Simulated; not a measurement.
Entries from a set of simulations; values are calculated unless marked as measured.

```cif
data_p
_symmetry_space_group_name_H-M 'P 1'
_symmetry_Int_Tables_number 1
_cell_length_a 4.3793
_cell_length_b 3.3164
_cell_length_c 17.1308
_cell_angle_alpha 90.000
_cell_angle_beta 90.000
_cell_angle_gamma 90.000
_cell_volume 248.80
loop_
_atom_site_label
_atom_site_type_symbol
_atom_site_fract_x
_atom_site_fract_y
_atom_site_fract_z
_atom_site_occupancy
P1 P 0.41877 0.00000 0.56174 1
P2 P 0.08123 0.50000 0.56174 1
P3 P 0.91877 0.50000 0.43826 1
P4 P 0.58123 0.00000 0.43826 1
_calc_subject 'Bands by layer and vacuum level of monolayer P'
_calc_method 'DFT, PBEsol, plane-wave PAW, default files, scalar-relativistic'
_calc_program 'unnamed code'
_calc_settings_of_one_run 'cutoff 420 eV, 6×8×1 k-mesh, Fermi-Dirac occupations, smearing width 0.02 eV, photon energies (21.2, 100, 900, 1486.7, 5414.7) eV, gaussian fwhm 0.1 eV, lorentzian fwhm at zero 0.1 eV, sample temperature 300 K, light unpolarised, analyser angle 54.7 deg from the beam (unpolarised) or the polarisation (linear), emission gaussian fwhm 0.5 eV, emission angle 45 deg from the normal, DOS method Gaussian, spectral half width 0.15 eV, supercell matrix ([1, 0, 0], [0, 1, 0], [0, 0, 1]), primitive lattice ([4.3793, 0.0, 0.0], [0.0, 3.3164, 0.0], [0.0, 0.0, 17.130768]) Å, paw'
_calc_cost '2 runs, 7.2 s in all on 4 threads of Arm Neoverse V2, shared host (the runs of this entry)'
_calc_notes 'The affinity uses the Kohn–Sham gap, which is too small, so the true affinity is lower and the true ionisation potential usually higher.'
_calc_ionisation_potential '4.90 eV'
_calc_electron_affinity_kohn_sham '4.20 eV'
```

[Logs are printed without paths, hosts, clocks, repeated set-up lines and the standing remarks that a program may print on its own settings, such as how far it seeks lower states.]

[Hosts, paths, dates, database ids (printed as entryN), source tags and the programs' standing remarks are cut or masked in the printed files.]

[Maps of the electrostatic potential energy from the program leave out the sawtooth potential of an applied field or a dipole correction, so their vacuum need not be flat; work functions include it.]
